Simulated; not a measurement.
# Lu_Mg in MgF2 (P4_2/mnm): charge-transition levels and formation energies

Wanted: the transition levels of a substitutional impurity in MgF2 (P4_2/mnm), from a cell of 72 host atoms with 1 Mg taken out and 1 Lu put in.

Main program and level: unnamed code; place-levels on PBEsol runs: charge-transition levels and formation energies with image-charge correction and potential alignment at the atomic sites; PAW set soft_1.

### 1. Starting point

The cell holds 72 atoms: 23 Mg, 48 F and 1 Lu. Cell: a = 9.279 Å, b = 9.279 Å, c = 9.191 Å, α = 90.0°, β = 90.0°, γ = 90.0°. It derives from MgF2 (space group P4_2/mnm). Nearest the centre at fractional (0.500, 0.500, 0.667): Lu68 at 0.00 Å, F15 at 1.99 Å, F71 at 1.99 Å, F28 at 2.00 Å, F54 at 2.00 Å, F34 at 2.00 Å, F48 at 2.00 Å, Mg62 at 3.06 Å.

The host's dielectric constants go in as inputs: (2.03, 2.03, 2.06) for the electrons alone, (5.73, 5.73, 4.84) with the ions, from a response run on this crystal (DFPT, PBEsol) at that run's own cell.

The cell's shortest repeat is 9.2 Å.

### 2. The runs of each charge state

Levels follow from differences of total energies between charge states, each relaxed by itself.

Each atom starts 0.05 Å or so off its site in a random direction: a symmetric start keeps its symmetry, and would miss off-centre moves and Jahn–Teller distortions. Forces are taken at one point at (¼, ¼, ¼). The cell holds 1 electron more than the neutral one, with a uniform background that keeps it neutral on the whole.

The sampling was tested on the host first: at the k-points planned (1x1x1 shifted 0.25 0.25 0.25) its energy lies 0.000 eV an atom from the dense-mesh value, under the bound of 0.02 eV set for this test; that bounds the host's error, not the defect's.

One of the inputs; charge, spin and start change from state to state.

Contents of qm1.relax/input.yaml:

```yaml
crystal:
  lattice:
    - [9.27873723, 0.0, 0.0]
    - [0.0, 9.27873723, 0.0]
    - [0.0, 0.0, 9.19092355]
  atoms:
    - { symbol: Mg, position: [0.25, 0.25, 0.16666667] }
    - { symbol: Mg, position: [0.0, 0.0, 0.0] }
[... 4 atom lines left out ...]
    - { symbol: Mg, position: [0.25, 0.25, 0.5] }
[... 5 atom lines left out ...]
    - { symbol: Mg, position: [0.25, 0.25, 0.83333333] }
[... 1 atom line left out ...]
    - { symbol: F, position: [0.34826869, 0.34826869, 0.66666667] }
[... 9 atom lines left out ...]
    - { symbol: Mg, position: [0.25, 0.75, 0.5] }
[... 2 atom lines left out ...]
    - { symbol: F, position: [0.40173131, 0.59826869, 0.5] }
[... 4 atom lines left out ...]
    - { symbol: F, position: [0.34826869, 0.84826869, 0.66666667] }
    - { symbol: F, position: [0.40173131, 0.59826869, 0.83333333] }
    - { symbol: F, position: [0.15173131, 0.65173131, 0.66666667] }
[... 7 atom lines left out ...]
    - { symbol: Mg, position: [0.75, 0.25, 0.5] }
[... 4 atom lines left out ...]
    - { symbol: F, position: [0.59826869, 0.40173131, 0.5] }
    - { symbol: Mg, position: [0.75, 0.25, 0.83333333] }
[... 1 atom line left out ...]
    - { symbol: F, position: [0.84826869, 0.34826869, 0.66666667] }
[... 1 atom line left out ...]
    - { symbol: F, position: [0.65173131, 0.15173131, 0.66666667] }
    - { symbol: F, position: [0.59826869, 0.40173131, 0.83333333] }
[... 1 atom line left out ...]
    - { symbol: Mg, position: [0.5, 0.5, 0.0] }
[... 4 atom lines left out ...]
    - { symbol: Mg, position: [0.75, 0.75, 0.5] }
    - { symbol: Mg, position: [0.5, 0.5, 0.33333333] }
[... 4 atom lines left out ...]
    - { symbol: Mg, position: [0.75, 0.75, 0.83333333] }
    - { symbol: Lu, position: [0.5, 0.5, 0.66666667] }
[... 2 atom lines left out ...]
    - { symbol: F, position: [0.65173131, 0.65173131, 0.66666667] }
    - { symbol: F, position: [0.59826869, 0.90173131, 0.83333333] }
  host:
    repeats: [2, 2, 3]
    atoms:
      - { symbol: Mg, position: [0.5, 0.5, 0.5] }
      - { symbol: Mg, position: [0.0, 0.0, 0.0] }
      - { symbol: F, position: [0.69653738, 0.69653738, 0.0] }
      - { symbol: F, position: [0.80346262, 0.19653738, 0.5] }
      - { symbol: F, position: [0.30346262, 0.30346262, 0.0] }
      - { symbol: F, position: [0.19653738, 0.80346262, 0.5] }
total_charge: -1
basis:
  ecutwfc: 420
  xc_grid: 2
hamiltonian:
  xc: pbesol
  pseudopotentials: { kind: paw, paw: { folder: soft_1 }, xc_functional: pbe }
kpoints:
  mp_grid: { grid: [1, 1, 1], shift: [0.25, 0.25, 0.25] }
scf:
  occupations: { method: fixed }
  max_iter: 100
output:
  forces: true
  charged_corrections:
    epsilon: [2.03, 2.03, 2.06]
    static_epsilon: [5.73, 5.73, 4.84]
    defect_position: [0.5, 0.5, 0.666667]
relax:
  f_tol: 0.02
  max_steps: 80
  random_displacement: { amplitude: 0.05, seed: 2375 }
checkpoint:
  write: "../qm1.relax.run"
  compress: false
  write_wavefunctions: true
  write_every: 100000
```

The run is started by

```
dft run input.yaml --threads 4 --pin off --max-ram 7536MiB --backend cpu --events-out ev --progress --plain --runs-dir out
```

Defect states can disperse in a cell of this size, so the energy is taken again at a 2×2×2 shifted mesh, on the relaxed structure.

The run of this state that the levels use, under PBEsol:

Contents of qm1.point/input.yaml:

```yaml
crystal:
  checkpoint: "../qm1.relax.run"
  host: checkpoint
total_charge: -1
basis:
  ecutwfc: 420
  xc_grid: 2
hamiltonian:
  xc: pbesol
  pseudopotentials: { kind: paw, paw: { folder: soft_1 }, xc_functional: pbe }
kpoints:
  mp_grid: { grid: [2, 2, 2], shift: [0.5, 0.5, 0.5] }
scf:
  occupations: { method: fermi_dirac, width: 0.01 }
  max_iter: 100
output:
  forces: true
  eigenvalues: true
  charged_corrections:
    epsilon: [2.03, 2.03, 2.06]
    static_epsilon: [5.73, 5.73, 4.84]
    defect_position: [0.5, 0.5, 0.666667]
  eigenstates: { localisation: true }
  populations: true
  band_densities: [{ bands: [v1, v1] }, { bands: [c1, c1] }]
  write_density: true
  write_potential: true
  volumetric_format: npy
checkpoint:
  read: "../qm1.relax.run"
  write: "../qm1.point.run"
  compress: false
  write_wavefunctions: false
  write_every: 100000
```

Relaxations under PBEsol at one point at (¼, ¼, ¼); times on 4 threads of Arm Neoverse V1, shared host:

```csv
charge,moment (μB),occupations,outcome,steps,largest displacement against the far atoms (Å),time
−1,0,fixed,converged,6,0.19,1.9 min
0,1,fixed,converged,6,0.18,3.5 min
+1,0,fixed,converged,5,0.12,94 s
−1,2,fixed,converged,14,0.40,8.7 min
```

Single points under PBEsol at a 2×2×2 shifted mesh; times on 4 threads of Arm Neoverse V1, shared host:

```csv
charge,moment (μB),occupations,outcome,time
−1,0,fermi-dirac,converged,1.9 min
0,1,fermi-dirac,converged,3.7 min
+1,0,fermi-dirac,converged,90 s
−1,2,fermi-dirac,converged,4.5 min
```

Distances (Å) from Lu68 to the nearest atoms after relaxation with PBEsol:

```csv
charge,moment (μB),1.,2.,3.,4.,5.,6.
−1,0,F 2.11,F 2.11,F 2.17,F 2.17,F 2.17,F 2.17
−1,2,F 2.11,F 2.15,F 2.15,F 2.15,F 2.22,F 2.23
0,1,F 2.11,F 2.11,F 2.15,F 2.15,F 2.16,F 2.16
+1,0,F 2.10,F 2.10,F 2.12,F 2.12,F 2.12,F 2.12
```

### 3. place-levels, PBEsol

A charged cell interacts with its images and the background, and its potential has another zero than the host's. place-levels removes the first by a point-charge model, screened by the static dielectric constant since the ions have relaxed around the charge, and the second by comparing potentials at atoms far from the defect.

The host is a run of the defect-free crystal in the same cutoffs, grids and k-points, so that basis and sampling errors cancel in part in the differences. Its band edges come from a run of the primitive cell that searches the zone for them. The host is run in a cell of 18 atoms on a matching mesh. Chemical potentials are energies per atom of Mg (hcp) and Lu (hcp), run with the same functional and cutoff.

Contents of levels.point.yaml:

```yaml
host:
  run: host.point.run
  levels_from: { run: edges.point.run }
states: [qm1.point.run, q0_M1.point.run, qp1.point.run, qm1_M2.point.run]
geometry_from:
  qm1.point.run: qm1.relax.run
  q0_M1.point.run: q0_M1.relax.run
  qp1.point.run: qp1.relax.run
  qm1_M2.point.run: qm1_M2.relax.run
  host.point.run: host.relax.run
chemical_potentials:
  Mg:
    energy: -1912.054729
    dataset: "<sha256 of the dataset>"
  Lu:
    energy: -14612.10159
    dataset: "<sha256 of the dataset>"
epsilon: [2.03, 2.03, 2.06]
static_epsilon: [5.73, 5.73, 4.84]
vertical:
  - { from: qm1.point.run, to: qm1.point_neutral.run }
  - { from: qp1.point.run, to: qp1.point_neutral.run }
  - { from: qm1_M2.point.run, to: qm1_M2.point_neutral.run }
```

The run is started by

```
dft place-levels levels.point.yaml -- --threads 4 --pin off --max-ram 7536MiB
```

Numbers of over 12 decimals in the logs are rounded to 6 here.

What it wrote:

```text
[... repeated set-up lines and file paths are left out, and long positions are rounded to six places ...]
(+1/0) 6.937 eV above the valence edge, in the conduction band
(0/-1) 6.981 eV above the valence edge (+7.572 eV without the band-filling correction), in the conduction band
formation energy of charge +1: -4.802 eV with the Fermi level at the valence edge
formation energy of charge 0: +2.135 eV with the Fermi level at the valence edge
formation energy of charge -1: +9.116 eV with the Fermi level at the valence edge
vertical -1 to 0: no energy, since no alignment is typed
  the change from vertical[0].from (qm1.point.run) to vertical[0].to (qm1.point_neutral.run): by its spins about the atoms it stands at 0.500 0.500 0.667, with an rms radius of about 3.8 Å (2.2 2.2 2.1 Å across the planes of the cell's vectors); [...]
vertical +1 to 0: no energy, since no alignment is typed
  the change from vertical[1].from (qp1.point.run) to vertical[1].to (qp1.point_neutral.run): by its potential at epsilon [2.03, 2.03, 2.06] it stands at 0.500 0.501 0.667, with an rms radius of about 5.0 Å (2.9 2.9 2.7 Å across the planes of the cell's [...]
vertical -1 to 0: no energy, since no alignment is typed
  the change from vertical[2].from (qm1_M2.point.run) to vertical[2].to (qm1_M2.point_neutral.run): by its potential at epsilon [2.03, 2.03, 2.06] it stands at 0.327 0.580 0.662, with an rms radius of about 6.4 Å (3.6 3.7 3.8 Å across the planes of the cell's [...]
  edges by pbesol of host.levels_from (edges.point.run), its mesh sampled to repeats of 27.57 Å (the valence edge +0.099 eV and the conduction edge -0.585 eV from those of the host's own run), gap 6.887 eV; the host is sampled to repeats of 26.12 Å
  the defect's cells are sampled to repeats of 26.12 Å, like sampling
  charge +1: -97137.8259 eV with its correction of +0.766 eV, at epsilon [5.73, 5.73, 4.84], aligned at sites: +0.3593 eV, mean over 37 atomic sites at or beyond 4.60 Å from the defect at [0.5000, 0.5000, 0.6667], with +0.000000 for the charge's moments and [...]
  charge 0: +0.000 eV for its dipole among its images, +0.000 omitted
  charge -1: -97118.9062 eV with its correction of -0.154 eV, at epsilon [5.73, 5.73, 4.84], aligned at sites: +0.5611 eV, mean over 37 atomic sites at or beyond 4.60 Å from the defect at [0.5000, 0.5000, 0.6667], with +0.000000 for the charge's moments and [...]
  charge -1: states[3] (qm1_M2.point.run) stands 0.517 eV higher, with a moment of 2.00 μB against 0.00
  of states[2] (qp1.point.run): it parts from the run at its places by a charge that spreads by about 2.9 Å along one vector (1.6 Å or more is wide), by its potential at epsilon [2.03, 2.03, 2.06], taken for that of held ions (one typed too small widens it), [...]
  of states[1] (q0_M1.point.run): its displacements don't fall off away from the defect: farther atoms stand 0.013 Å off the host's places. [...]
  of states[0] (qm1.point.run): it parts from the run at its places by a charge that spreads by about 2.2 Å along one vector (1.6 Å or more is wide), by the spins about the atoms, where the cell does not tell a trapped carrier from a band state. [...]
  of states[3] (qm1_M2.point.run): it parts from the run at its places by a charge that spreads by about 3.8 Å along one vector (1.6 Å or more is wide), by its potential at epsilon [2.03, 2.03, 2.06], taken for that of held ions (one typed too small widens [...]
  of vertical[0].from (qm1.point.run): its displacements don't fall off away from the defect: farther atoms stand 0.012 Å off the host's places. [...]
  of vertical[0].to (qm1.point_neutral.run): its displacements don't fall off away from the defect: farther atoms stand 0.012 Å off the host's places. [...]
  of vertical[1].from (qp1.point.run): its displacements don't fall off away from the defect: farther atoms stand 0.023 Å off the host's places. [...]
  of vertical[1].to (qp1.point_neutral.run): its displacements don't fall off away from the defect: farther atoms stand 0.023 Å off the host's places. [...]
  of vertical[2].from (qm1_M2.point.run): its displacements don't fall off away from the defect: farther atoms stand 0.029 Å off the host's places. [...]
  of vertical[2].to (qm1_M2.point_neutral.run): its displacements don't fall off away from the defect: farther atoms stand 0.029 Å off the host's places. [...]
```

Run time: 0.53 s. Hardware: 4 threads of Arm Neoverse V1, shared host.

Levels between the charges placed, in eV above the valence top:

```csv
,gap (eV),(+1/0),(0/−1)
PBEsol,6.89,6.94,6.98
```

Corrections by state:

```csv
charge,moment (μB),image terms and alignment (eV),band filling (eV),ε used,"over the lowest of its charge, as the program ranks them, band filling apart (eV)"
+1,0.0,0.766,-,"principal values (4.84, 5.73, 5.73)",0.000
0,1.0,0.000,-,-,0.000
−1,0.0,-0.154,-0.592,"principal values (4.84, 5.73, 5.73)",0.000
−1,2.0,-0.136,-,"principal values (4.84, 5.73, 5.73)",0.517
```

The charged structures listed were also run neutral, and place-levels reads from each pair, by the potential or the spins, how wide the charge is by which they differ; that can be the carrier of either run.

```csv
charge,rms radius (Å),spread where it is widest against the cell (Å),wide from (Å),reading
+1,5.0,2.95,1.61,wide
−1,3.8,2.20,1.61,wide
```

The neutral runs of these pairs need not share the spin of the lowest neutral state, and very wide values only mean spread over the cell.

From the program's caveats on the states, each cut to its opening words:

- charge +1: it parts from the run at its places by a charge that spreads by about 2.9 Å along one vector (1.6 Å or more is wide), by its potential at epsilon [2.03, 2.03, [...]
- charge +1: its alignment with the host at atomic sites is doubtful: the mean over the far sites moves by +0.0649 eV from their farther parts to their nearer, more than [...]
- charge +1: its displacements don't fall off away from the defect: farther atoms stand 0.023 Å off the host's places
- charge 0 (1 μB): its displacements don't fall off away from the defect: farther atoms stand 0.013 Å off the host's places
- charge −1: it parts from the run at its places by a charge that spreads by about 2.2 Å along one vector (1.6 Å or more is wide), by the spins about the atoms, where the [...]
- charge −1: a band-filling correction moves a carrier to the host's band edge, which changes its energy by -0.592 eV
- charge −1: its displacements don't fall off away from the defect: farther atoms stand 0.012 Å off the host's places
- charge −1 (2 μB): it parts from the run at its places by a charge that spreads by about 3.8 Å along one vector (1.6 Å or more is wide), by its potential at epsilon [2.03, 2.03, [...]
- charge −1 (2 μB): its alignment with the host at atomic sites is doubtful: the mean over the far sites moves by -0.0573 eV from their farther parts to their nearer, more than [...]
- charge −1 (2 μB): its displacements don't fall off away from the defect: farther atoms stand 0.029 Å off the host's places
- charge −1 (2 μB): its moments are held at its close (magnetization.spin_locking), by a field of 0.196 eV a Bohr magneton, and its energy and levels are of the state that this [...]

Formation energies (eV), elemental references (Δμ(Mg) = 0.00 eV, Δμ(Lu) = 0.00 eV):

```csv
charge,Fermi level at the valence top,at the conduction bottom
+1,-4.80,2.09
0,2.14,2.14
−1,9.12,2.23
```

### 4. Effect of the sampling

The relaxations' own energies give the levels at their sampling, for comparison.

Contents of levels.relax_mesh.yaml:

```yaml
host:
  run: host.relax.run
  levels_from: { run: edges.relax.run }
states: [qm1.relax.run, q0_M1.relax.run, qp1.relax.run, qm1_M2.relax.run]
chemical_potentials:
  Mg:
    energy: -1912.054729
    dataset: "<sha256 of the dataset>"
  Lu:
    energy: -14612.10159
    dataset: "<sha256 of the dataset>"
```

The run is started by

```
dft place-levels levels.relax_mesh.yaml -- --threads 4 --pin off --max-ram 7536MiB
```

What it wrote:

```text
(+1/0) 6.928 eV above the valence edge, in the conduction band
[...]
formation energy of charge +1: -4.802 eV with the Fermi level at the valence edge
formation energy of charge 0: +2.125 eV with the Fermi level at the valence edge
formation energy of charge -1: +9.105 eV with the Fermi level at the valence edge
  edges by pbesol of host.levels_from (edges.relax.run), its mesh sampled to repeats of 27.57 Å (the valence edge +0.099 eV and the conduction edge -0.585 eV from those of the host's own run), gap 6.887 eV; the host is sampled to repeats of 13.06 Å
[... the lines on each state left out ...]
```

Wall time 0.17 s (4 threads).

Levels between neighbouring charges, in eV above the valence top:

```csv
,gap (eV),(+1/0),(0/−1)
"one point at (¼, ¼, ¼)",6.89,6.93,6.98
a 2×2×2 shifted mesh,6.89,6.94,6.98
```

Going from one point at (¼, ¼, ¼) to a 2×2×2 shifted mesh moves the levels that carry no band-filling term by up to 0.01 eV and formation energies against the elements by up to 0.01 eV; band-filling terms, which differ between samplings, are in these energies.

### 5. Results

```
gap of the host                                                             : 6.89 eV (PBEsol)
level (plus 1/0)                                                            : 6.94 eV above the valence top, past the conduction bottom
level (0/minus 1)                                                           : 6.98 eV above the valence top, past the conduction bottom (7.57 eV above the valence top without the band-filling term)
lowest of the charges placed, just above the valence top (0.02 eV)          : +1
lowest of the charges placed, just below the conduction bottom (0.02 eV)    : +1
lowest formation energy at mid-gap of the charges run, elemental references : -1.36 eV
```

**Reading.** Of the charges placed (−1, 0 and +1), +1 is the lowest from 0.02 eV above the valence top to 0.02 eV below the conduction bottom, a gap of 6.89 eV. (+1/0) lies 0.05 eV from a band edge, less than the doubt on such levels. Charges above +1 were not placed, so these runs say nothing of levels that involve them. States placed: +1 at 0 μB; 0 at 1 μB; −1 at 0 μB and 2 μB. Other spin states or structures, where not listed, weren't placed. The program finds carriers beyond a band edge of the host and adds a band-filling term at charge −1 (-0.59 eV); steps to such a charge show no bound level, and a defect level inside a band would be read the same way. Lu is taken at its element; compounds, which aren't counted here, bound the chemical potentials and would shift these formation energies. Going from one point at (¼, ¼, ¼) to a 2×2×2 shifted mesh moves the levels that carry no band-filling term by up to 0.01 eV and formation energies against the elements by up to 0.01 eV; band-filling terms, which differ between samplings, are in these energies. The program doubts the alignment of potentials for at least one state, a sign that the cell is small. Keep in mind: PBEsol makes the gap too small and tends to spread out bound carriers; where a gas molecule sets a chemical potential or the host's formation energy, its binding is uncorrected; spin–orbit coupling, which can matter with heavy atoms, is left out.

[Logs are printed without paths, hosts, clocks, repeated set-up lines and the standing remarks that a program may print on its own settings, such as how far it seeks lower states.]

[Hosts, paths, dates, database ids (printed as entryN), source tags and the programs' standing remarks are cut or masked in the printed files.]

[Where a table of states has a column of steps, it counts the stored structures, which are thinned; the runs took as many ionic steps or more.]

[A defect's name tells the site on which it was built; relaxed atoms can leave that site.]

[For some hosts the program warned that the k-mesh of the response run may be too coarse for force constants and the static dielectric constant; such warnings are not shown here.]
